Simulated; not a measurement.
# Direct or indirect: CaS (Fm-3m)

```
Ca S
1.0
     0.00000    2.84300    2.84300
     2.84300    0.00000    2.84300
     2.84300    2.84300    0.00000
Ca S
1 1
Direct
  0.00000 0.00000 0.00000
  0.50000 0.50000 0.50000
```

Method: PBE, independent particles, without spin-orbit coupling, line width 0.1 eV (Gaussian). The band structure gives a fundamental gap of 2.35 eV. The spectrum of vertical transitions near the edge:

```tsv
E (eV)	Im ε, E ∥ xyz
1.86	0.00
1.98	0.00
2.10	0.00
2.22	0.00
2.34	0.00
2.46	0.00
2.58	0.00
2.70	0.00
2.82	0.00
2.94	0.00
3.06	0.08
3.18	0.78
3.30	1.91
3.42	2.60
3.54	3.07
3.66	3.44
3.78	3.76
3.90	4.06
4.02	4.43
4.14	4.99
4.26	5.48
4.38	5.61
```

Problem. Is the gap direct or indirect, and about where do vertical transitions set in?

Solution. Indirect, by the band path, whose least direct gap is 3.16 eV. The curves fit this: they stay near zero above 2.35 eV and rise only from about 3.2 eV, though a forbidden direct transition would look alike. Lines are broadened by 0.1 eV, which spreads the edge, and phonons, which would give weak absorption from the fundamental gap up, are left out.

What the underlying runs cost (PBE, CaS, 2 atoms, k-mesh 7×7×7, cutoff 420 eV), all on 4 threads of Arm Neoverse V2, shared host:

| run | dense mesh | wall time |
| --- | --- | --- |
| SCF and bands | – | 0.55 s |
| SCF and optical response | 8×8×8 | 3.3 s |

[Logs are printed without paths, hosts, clocks, repeated set-up lines and the standing remarks that a program may print on its own settings, such as how far it seeks lower states.]
